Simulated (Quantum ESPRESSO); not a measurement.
# NaCrO2: parallel and opposed starts

A self-consistent run ends on one state, which hangs on the start. Several orders of NaCrO2 are started in Quantum ESPRESSO and their energies compared.

Main program and level: Quantum ESPRESSO 7.5; PBEsol; plane waves with GBRV 1.5 PBEsol potentials, no spin-orbit coupling.

This is a report of a sequence of runs, with most program output left out.

### Step 1. Starting point

It takes space group R-3m (No. 166, trigonal). Conventional cell: a = 2.973 Å, b = 2.973 Å, c = 15.965 Å, α = 90.00°, β = 90.00°, γ = 120.00°. Nearest to Na lie 6 O at 2.35 Å. Nearest to Cr lie 6 O at 2.01 Å. O has 3 Cr at 2.01 Å and 3 Na at 2.35 Å nearest. Farther neighbours and most contacts between anions are not listed.

The cell comes from Materials Project 2023-11-01, a database of computed structures, and need not be the stable phase.

### Step 2. Run 1 (ferro +)

The signs are those of the starting moments on the seeded atoms, the atoms that are given a moment.

pw.in

```
&CONTROL
  calculation = 'scf'
  prefix = 'pwscf'
  outdir = './tmp'
  pseudo_dir = './pseudo'
  disk_io = 'nowf'
/
&SYSTEM
  ibrav = 0
  nat = 4
  ntyp = 3
  ecutwfc = 40
  ecutrho = 280
  nbnd = 27
  occupations = 'smearing'
  smearing = 'fd'
  degauss = 0.00367493
  nspin = 2
  starting_magnetization(1) = 0
  starting_magnetization(2) = 0.2143
  starting_magnetization(3) = 0
/
&ELECTRONS
  conv_thr = 8d-09
  electron_maxstep = 150
  mixing_beta = 0.3
/
ATOMIC_SPECIES
Na     22.9898 na_pbesol_v1.5.uspp.F.UPF
Cr     51.9961 cr_pbesol_v1.5.uspp.F.UPF
O      15.9990 o_pbesol_v1.2.uspp.F.UPF
CELL_PARAMETERS angstrom
   1.4862500000    0.8580870000    5.3218000000
  -1.4862500000    0.8580870000    5.3218000000
   0.0000000000   -1.7161740000    5.3218000000
ATOMIC_POSITIONS crystal
Na      0.5000000000    0.5000000000    0.5000000000
Cr      0.0000000000    0.0000000000    0.0000000000
O       0.2671962800    0.2671962800    0.2671962800
O       0.7328037200    0.7328037200    0.7328037200
K_POINTS automatic
8 8 8 0 0 0
```

Run with:

```console
$ OMP_NUM_THREADS=1 mpirun -n 4 pw.x -nk 4 -in pw.in > pw.out
```

Run time: 31 s. Hardware: 4 MPI ranks of AMD EPYC 9R14 (Zen 4), shared host; peak memory 0.53 GiB; 2 min of CPU time.

Spin moment in the atom's sphere by atom:

```tsv
atom	spin moment in the atom's sphere (μB)
Na1	0.00
Cr2	2.43
O3	0.02
O4	0.02
```

Numbers from this step:

```yaml
smearing_term_ts: 5.60e-7 eV
magnetization: 3 μB
absolute_magnetization: 3.062 μB
final_state: ferromagnetic
```

Spin density in the ac plane of the conventional cell at fractional y = 0.333, with atoms of Na and Cr and O within 0.2 Å of it.

Values in e/Å³, 24 rows by 14 columns, each cell a mean:
```
0.1 0.1 0.1 0.1 0.1 0.1 0.0 0.0 0.0 0.0 0.0 0.0 0.0 0.1
0.0 0.0 0.0 0.0 0.0 0.0 0.0 0.0 0.0 0.0 0.0 0.0 0.0 0.0
0.0 0.0 0.0 0.0 0.0 0.0 0.0 0.0 0.0 0.0 0.0 0.0 0.0 0.0
0.0 0.0 0.0 0.0 0.0 0.0 0.0 0.0 0.0 0.0 0.0 0.0 0.0 0.0
0.0 0.0 0.0 0.0 0.0 0.0 0.0 0.0 0.0 0.0 0.0 0.0 0.0 0.0
0.0 0.0 0.0 0.0 0.0 0.0 0.0 0.0 0.0 0.0 0.0 0.0 0.0 0.0
0.0 0.0 0.0 0.0 0.0 0.0 0.0 0.0 0.0 0.0 0.0 0.0 0.0 0.0
0.1 0.1 0.1 0.1 0.1 0.1 0.1 0.0 0.0 0.0 0.0 0.0 0.0 0.1
0.1 0.1 0.2 0.2 0.1 0.1 0.0 0.0 0.0 0.0 0.0 0.0 0.0 0.0
0.0 0.0 0.0 0.0 0.0 0.0 0.0 0.0 0.0 0.1 0.0 0.0 0.0 0.0
0.0 0.0 0.0 0.0 0.0 0.0 0.0 0.0 0.0 0.0 0.0 0.0 0.0 0.0
0.0 0.0 0.0 0.0 0.0 0.0 0.0 0.0 0.0 0.0 0.0 0.0 0.0 0.0
0.0 0.0 0.0 0.0 0.0 0.0 0.0 0.0 0.0 0.0 0.0 0.0 0.0 0.0
0.0 0.0 0.0 0.0 0.0 0.0 0.0 0.0 0.0 0.0 0.0 0.0 0.0 0.0
0.0 0.0 0.0 0.0 0.0 0.0 0.1 0.1 0.3 0.4 0.3 0.2 0.1 0.0
0.1 0.0 0.0 0.0 0.1 0.2 0.4 1.1 2.2 3.0 2.7 1.5 0.7 0.3
0.1 0.0 0.0 0.0 0.0 0.1 0.3 0.7 1.6 2.4 2.0 1.0 0.4 0.2
0.0 0.0 0.0 0.0 0.0 0.0 0.0 0.1 0.1 0.2 0.2 0.1 0.1 0.0
0.0 0.0 0.0 0.0 0.0 0.0 0.0 0.0 0.0 0.0 0.0 0.0 0.0 0.0
0.0 0.0 0.0 0.0 0.0 0.0 0.0 0.0 0.0 0.0 0.0 0.0 0.0 0.0
0.0 0.0 0.0 0.0 0.0 0.0 0.0 0.0 0.0 0.0 0.0 0.0 0.0 0.0
0.0 0.0 0.0 0.0 0.0 0.0 0.0 0.0 0.0 0.1 0.1 0.0 0.0 0.0
0.0 0.0 0.1 0.0 0.0 0.0 0.0 0.0 0.0 0.0 0.0 0.0 0.0 0.0
0.1 0.2 0.2 0.2 0.1 0.1 0.0 0.0 0.0 0.0 0.0 0.0 0.0 0.1
```
Columns run along a (3.0 Å), rows up along c (16.0 Å), edges of the conventional cell, whose origin can differ from the input's. Atoms in or near the plane, at fractional coordinates: Na at (0.67, 0.83), Cr at (0.67, 0.33), O at (0.67, 0.60), O at (0.67, 0.07).

Valence density in the ac plane of the conventional cell at fractional y = 0.333, with atoms of Na and Cr and O within 0.2 Å of it. It is the smooth field of the valence electrons, not physical close to the nuclei.

Ten steps, logarithmic in the rise over the least value, from '0' (0 e/Å³) to '9' (19 e/Å³), each cell a mean:
```
22322111000011
22322110000001
11111001122110
00000126899742
00000025788631
11211100010001
22322110000011
22322111111111
22222224455432
21111246777653
10000123444321
01110000000000
00110000000000
11111100000001
22222222333222
21111247888863
22222246888753
22222111222111
11111000000000
01110000000000
00000001111100
10001134566532
21111246777653
22222223333322
```
Columns run along a (3.0 Å), rows up along c (16.0 Å), edges of the conventional cell, whose origin can differ from the input's. Atoms in or near the plane, at fractional coordinates: Na at (0.67, 0.83), Cr at (0.67, 0.33), O at (0.67, 0.60), O at (0.67, 0.07).

### Step 3. Run 2, typed as antiferro q=(1/2,1/2,1/2) +−

The cell is doubled to 8 atoms to hold this order. The wavevector q is in fractions of the reciprocal vectors of the crystal's primitive cell, as the cells of these inputs are built from it; moments change sign between cells as cos(2π q·R).

pw.in

```
&CONTROL
  calculation = 'scf'
  prefix = 'pwscf'
  outdir = './tmp'
  pseudo_dir = './pseudo'
  disk_io = 'nowf'
/
&SYSTEM
  ibrav = 0
  nat = 8
  ntyp = 4
  ecutwfc = 40
  ecutrho = 280
  nbnd = 47
  occupations = 'smearing'
  smearing = 'fd'
  degauss = 0.00367493
  nspin = 2
  starting_magnetization(1) = 0
  starting_magnetization(2) = 0.2143
  starting_magnetization(3) = -0.2143
  starting_magnetization(4) = 0
/
&ELECTRONS
  conv_thr = 1.6d-08
  electron_maxstep = 150
  mixing_beta = 0.3
/
ATOMIC_SPECIES
Na     22.9898 na_pbesol_v1.5.uspp.F.UPF
Cr1    51.9961 cr_pbesol_v1.5.uspp.F.UPF
Cr2    51.9961 cr_pbesol_v1.5.uspp.F.UPF
O      15.9990 o_pbesol_v1.2.uspp.F.UPF
CELL_PARAMETERS angstrom
   2.9725000000    1.7161740000   10.6436000000
   0.0000000000    1.7161740000   10.6436000000
   1.4862500000   -0.8580870000   10.6436000000
ATOMIC_POSITIONS crystal
Na      0.7500000000    0.5000000000    0.5000000000
Na      0.2500000000    0.5000000000    0.5000000000
Cr1     0.0000000000    0.0000000000    0.0000000000
Cr2     0.5000000000    0.0000000000    0.0000000000
O       0.8664018600    0.2671962800    0.2671962800
O       0.3664018600    0.2671962800    0.2671962800
O       0.6335981400    0.7328037200    0.7328037200
O       0.1335981400    0.7328037200    0.7328037200
K_POINTS automatic
4 8 8 0 0 0
```

The job ended after 2.7 min (4 MPI ranks; peak memory 2.6 GiB).

Spin moment in the atom's sphere by atom:

```tsv
atom	spin moment in the atom's sphere (μB)
Na1	0.00
Na2	0.00
Cr3	2.43
Cr4	-2.43
O5	-0.02
O6	0.02
O7	0.02
O8	-0.02
```

This step gave:

```
smearing term TS       : 6.10e-7 eV
magnetization          : 0 μB
absolute magnetization : 6.109 μB
final state            : antiferromagnetic
```

Spin density in the ac plane at fractional y = 0.000, with atoms of Cr within 0.2 Å of it.

Values in e/Å³, 13 rows by 16 columns, each cell a mean:
```
 2.7  1.4  0.1  0.0  0.0  0.0  0.0 -0.6 -2.7 -1.4 -0.1  0.0  0.0  0.0  0.0  0.6
 0.3  1.3  1.0  0.1  0.0  0.0  0.0  0.0 -0.3 -1.3 -1.0 -0.1  0.0  0.0  0.0  0.0
 0.0  0.1  0.4  0.5  0.1  0.0  0.0  0.0  0.0 -0.1 -0.4 -0.5 -0.1  0.0  0.0  0.0
 0.0  0.0  0.0  0.1  0.2  0.1  0.0  0.0  0.0  0.0  0.0 -0.1 -0.2 -0.1  0.0  0.0
 0.0  0.0  0.0  0.0  0.0  0.1  0.0  0.0  0.0  0.0  0.0  0.0  0.0 -0.1  0.0  0.0
 0.0  0.0  0.0  0.0  0.0  0.0  0.0  0.0  0.0  0.0  0.0  0.0  0.0  0.0  0.0  0.0
 0.0  0.0  0.0  0.0  0.0  0.0  0.0  0.0  0.0  0.0  0.0  0.0  0.0  0.0  0.0  0.0
 0.0  0.0  0.0  0.0  0.0  0.0  0.0  0.0  0.0  0.0  0.0  0.0  0.0  0.0  0.0  0.0
 0.0  0.0 -0.1 -0.1  0.0  0.0  0.0  0.0  0.0  0.0  0.1  0.1  0.0  0.0  0.0  0.0
 0.0  0.0  0.0 -0.2 -0.3 -0.1  0.0  0.0  0.0  0.0  0.0  0.2  0.3  0.1  0.0  0.0
 0.0  0.0  0.0  0.0 -0.3 -0.8 -0.3  0.0  0.0  0.0  0.0  0.0  0.3  0.8  0.3  0.0
 0.1  0.0  0.0  0.0  0.0 -0.4 -1.7 -0.9 -0.1  0.0  0.0  0.0  0.0  0.4  1.7  0.9
 1.7  0.1  0.0  0.0  0.0  0.0 -0.5 -2.8 -1.7 -0.1  0.0  0.0  0.0  0.0  0.5  2.8
```
Columns run along a (11.2 Å), rows up along c (10.8 Å). Atoms in or near the plane, at fractional coordinates: Cr at (0.00, 0.00), Cr at (0.50, 0.00).

Valence density in the ac plane at fractional y = 0.000, with atoms of Cr within 0.2 Å of it. It is the smooth field of the valence electrons, not physical close to the nuclei.

Ten steps, logarithmic in the rise over the least value, from '_' (0 e/Å³) to '@' (14 e/Å³), each cell a mean:
```
@@@@%%==::..____________..::++@@%%@@**--....____________..--%%
##@@@@%%++::....____________..++%%@@@@##--......__________..--
::++%%@@%%++::::....__________..--##@@@@##--::::..____________
__..==##%%##++::::::..__________..::**%%%%**--::::::..________
____..::++##**==------::..__________..==**##++------::..______
______..::--++++==--------..__________..--==++==--------::..__
________....::--==--::--==--::..________..::--==------====--..
::________....::----::::--====::..________..::::----::--====--
==::..______..::::::::::::--====--..________..::::::::::::====
====::..______..::----::::::--====--..________..::----::::::==
--====--..______..::------::..::====--::________..------::..::
::--====--..______..::--==--::..::--==--::________..--==--::..
::..::------..______..::--==--::..::------::..______..--====--
--::..::----::..________::--====--::::::----::..______..--====
====::::::::--::..________..--====--::::::--::::..______..::==
======--::::::::::..________..--====--::::::::::....______..::
..--====--::------::..________..::====--::------::....________
__..::--------====--::..________..::--==------====--..________
____..::--------++**++--..__________..::------==****==::..____
________..::--::--**####==..__________..::::::--++####++::..__
__________....::::--##@@%%**::..__________..::::::++%%@@##==..
::____________....::--##@@@@##--..__________....::::++%%@@@@++
##--..____________....--##@@@@%%++..____________....::++%%@@@@
@@%%--..______________..--##@@%%@@**::..____________....==%%@@
```
Columns run along a (11.2 Å), rows up along c (10.8 Å). Atoms in or near the plane, at fractional coordinates: Cr at (0.00, 0.00), Cr at (0.50, 0.00).

### Step 4. Run 3 (antiferro q=(0,0,1/2) +−)

The cell is doubled to 8 atoms to hold this order.

pw.in

```
&CONTROL
  calculation = 'scf'
  prefix = 'pwscf'
  outdir = './tmp'
  pseudo_dir = './pseudo'
  disk_io = 'nowf'
/
&SYSTEM
  ibrav = 0
  nat = 8
  ntyp = 4
  ecutwfc = 40
  ecutrho = 280
  nbnd = 47
  occupations = 'smearing'
  smearing = 'fd'
  degauss = 0.00367493
  nspin = 2
  starting_magnetization(1) = 0
  starting_magnetization(2) = 0.2143
  starting_magnetization(3) = -0.2143
  starting_magnetization(4) = 0
/
&ELECTRONS
  conv_thr = 1.6d-08
  electron_maxstep = 150
  mixing_beta = 0.3
/
ATOMIC_SPECIES
Na     22.9898 na_pbesol_v1.5.uspp.F.UPF
Cr1    51.9961 cr_pbesol_v1.5.uspp.F.UPF
Cr2    51.9961 cr_pbesol_v1.5.uspp.F.UPF
O      15.9990 o_pbesol_v1.2.uspp.F.UPF
CELL_PARAMETERS angstrom
   1.4862500000    0.8580870000    5.3218000000
  -1.4862500000    0.8580870000    5.3218000000
   0.0000000000   -3.4323480000   10.6436000000
ATOMIC_POSITIONS crystal
Na      0.5000000000    0.5000000000    0.2500000000
Na      0.5000000000    0.5000000000    0.7500000000
Cr1     0.0000000000    0.0000000000    0.0000000000
Cr2     0.0000000000    0.0000000000    0.5000000000
O       0.2671962800    0.2671962800    0.1335981400
O       0.2671962800    0.2671962800    0.6335981400
O       0.7328037200    0.7328037200    0.3664018600
O       0.7328037200    0.7328037200    0.8664018600
K_POINTS automatic
8 8 4 0 0 0
```

Wall time 2.2 min (4 MPI ranks); peak memory 1 GiB.

Spin moment in the atom's sphere by atom:

```tsv
atom	spin moment in the atom's sphere (μB)
Na1	0.00
Na2	0.00
Cr3	2.34
Cr4	-2.34
O5	0.01
O6	-0.01
O7	-0.01
O8	0.01
```

Read from the output:

| Property | Result |
| --- | --- |
| smearing term TS | 4.22e-8 eV |
| magnetization | 0 μB |
| absolute magnetization | 5.97 μB |
| final state | antiferromagnetic |

### Step 5. Run 4, typed as no spin polarisation

pw.in

```
&CONTROL
  calculation = 'scf'
  prefix = 'pwscf'
  outdir = './tmp'
  pseudo_dir = './pseudo'
  disk_io = 'nowf'
/
&SYSTEM
  ibrav = 0
  nat = 4
  ntyp = 3
  ecutwfc = 40
  ecutrho = 280
  nbnd = 26
  occupations = 'smearing'
  smearing = 'fd'
  degauss = 0.00367493
/
&ELECTRONS
  conv_thr = 8d-09
  electron_maxstep = 150
  mixing_beta = 0.3
/
ATOMIC_SPECIES
Na     22.9898 na_pbesol_v1.5.uspp.F.UPF
Cr     51.9961 cr_pbesol_v1.5.uspp.F.UPF
O      15.9990 o_pbesol_v1.2.uspp.F.UPF
CELL_PARAMETERS angstrom
   1.4862500000    0.8580870000    5.3218000000
  -1.4862500000    0.8580870000    5.3218000000
   0.0000000000   -1.7161740000    5.3218000000
ATOMIC_POSITIONS crystal
Na      0.5000000000    0.5000000000    0.5000000000
Cr      0.0000000000    0.0000000000    0.0000000000
O       0.2671962800    0.2671962800    0.2671962800
O       0.7328037200    0.7328037200    0.7328037200
K_POINTS automatic
8 8 8 0 0 0
```

Run time: 15 s. Hardware: 4 MPI ranks; peak memory 0.39 GiB.

Read from the output:

| Quantity | Value |
| --- | --- |
| smearing term TS | 0.04156 eV |
| final state | non-magnetic (no spin polarisation) |

### Step 6. Ranking

An order is kept where moments of 0.15 μB or more survive with the typed signs; meshes match where a doubled cell samples the same k points as the first cell.

Orders:

```tsv
start	final state	typed order kept	energy over the lowest (meV a seeded atom)	largest site moment (μB)	net moment (μB a cell of the first run)	mesh matched	CPU time (s)
ferro +	ferromagnetic	yes	61.7	2.434	3	yes	121.9
antiferro q=(1/2,1/2,1/2) +-	antiferromagnetic	yes	61.64	2.433	0	yes	642.5
antiferro q=(0,0,1/2) +-	antiferromagnetic	yes	0	2.34	0	yes	525.6
no spin polarisation	non-magnetic	-	1147	0	0	yes	61.02
```

### Step 7. Energy mapping

E = −Σ J e·e over ordered pairs of unit vectors, so each pair counts twice. As many shells are taken as there are differences of energy, so the couplings are solved for and no residual tests the model; further shells are folded in, and shells whose pairs keep their relative signs in all orders cancel and are not probed. Couplings from the energies:

```tsv
pair	distance (Å)	neighbours an atom	J (meV)
Cr-Cr	2.973	6	-7.71
Cr-Cr	5.592	6	-0.004955
```

### Step 8. The lowest state again, with its states saved

pw.in

```
&CONTROL
  calculation = 'scf'
  prefix = 'pwscf'
  outdir = './tmp'
  pseudo_dir = './pseudo'
  disk_io = 'low'
/
&SYSTEM
  ibrav = 0
  celldm(1) = 8
  nat = 8
  ntyp = 4
  ecutwfc = 40
  ecutrho = 280
  nbnd = 51
  occupations = 'smearing'
  smearing = 'fd'
  degauss = 0.00367493
  nspin = 2
  starting_magnetization(1) = 0
  starting_magnetization(2) = 0.2143
  starting_magnetization(3) = -0.2143
  starting_magnetization(4) = 0
/
&ELECTRONS
  conv_thr = 1.6d-08
  electron_maxstep = 150
  mixing_beta = 0.3
/
ATOMIC_SPECIES
Na     22.9898 na_pbesol_v1.5.uspp.F.UPF
Cr1    51.9961 cr_pbesol_v1.5.uspp.F.UPF
Cr2    51.9961 cr_pbesol_v1.5.uspp.F.UPF
O      15.9990 o_pbesol_v1.2.uspp.F.UPF
CELL_PARAMETERS alat
   0.3510756815906    0.2026936776377    1.2570930612542
  -0.3510756815906    0.2026936776377    1.2570930612542
   0.0000000000000   -0.8107747105509    2.5141861225084
ATOMIC_POSITIONS crystal
Na      0.5000000000    0.5000000000    0.2500000000
Na      0.5000000000    0.5000000000    0.7500000000
Cr1     0.0000000000    0.0000000000    0.0000000000
Cr2     0.0000000000    0.0000000000    0.5000000000
O       0.2671962800    0.2671962800    0.1335981400
O       0.2671962800    0.2671962800    0.6335981400
O       0.7328037200    0.7328037200    0.3664018600
O       0.7328037200    0.7328037200    0.8664018600
K_POINTS automatic
8 8 4 0 0 0
```

Run time: 2.3 min. Hardware: 4 MPI ranks; peak memory 1 GiB.

Numbers from this step:

```yaml
smearing_term_ts: 4.22e-8 eV
magnetization: 0 μB
absolute_magnetization: 5.97 μB
final_state: antiferromagnetic
largest_moment: 2.340 μB
```

### Step 9. Löwdin moments

projwfc.x projects the saved states on orthogonalised atomic orbitals of the pseudopotential files.

Elapsed: 3.9 s, on 4 MPI ranks; peak memory 0.34 GiB.

```tsv
atom	moment in the sphere (μB)	Löwdin moment (μB)	Löwdin charge (e)
Na1	0.000	0.000	8.283
Na2	0.000	0.000	8.283
Cr3	2.340	2.859	12.713
Cr4	-2.340	-2.859	12.713
O5	0.005	0.000	6.922
O6	-0.005	0.000	6.922
O7	-0.005	0.000	6.922
O8	0.005	0.000	6.922
```

### Step 10. Outcome

| Item | Value |
| --- | --- |
| lowest state found | antiferromagnetic (from antiferro q=(0,0,1/2) +-) |
| largest site moment | 2.34 μB |
| next state with moments | antiferromagnetic, 61.6 meV a seeded atom higher |
| state without moments | 1147 meV a seeded atom higher |
| J of the weightiest shell (Cr-Cr, 2.97 Å; E = −Σ J e·e, ordered pairs) | -7.71 meV |

Forming the moments gains more than four times the spread of the orders, as local moments do. The largest moment changes by 3.9 % between the kept orders, as for well localised moments. The largest moment reads 2.34 μB in the sphere and 2.86 μB by Löwdin projection; a site moment hangs on how space is shared out. Only these 4 starts were compared; other wavevectors, canted and longer-period orders were not. No Hubbard term acts here. In such compounds local and semilocal functionals without one often delocalise the d electrons, and can shrink or lose moments and miss the size, sign and order of the couplings.

[Logs and program files are shortened in this print: banners, set-up blocks, solver, clock and traceback lines can be left out without a mark of their own.]

[Logs are printed without paths, hosts, clocks, repeated set-up lines and the standing remarks that a program may print on its own settings, such as how far it seeks lower states.]

[Hosts, paths, dates, database ids (printed as entryN), source tags and the programs' standing remarks are cut or masked in the printed files.]

[Where a cell is said to come from a database of computed structures, the database is the Materials Project.]
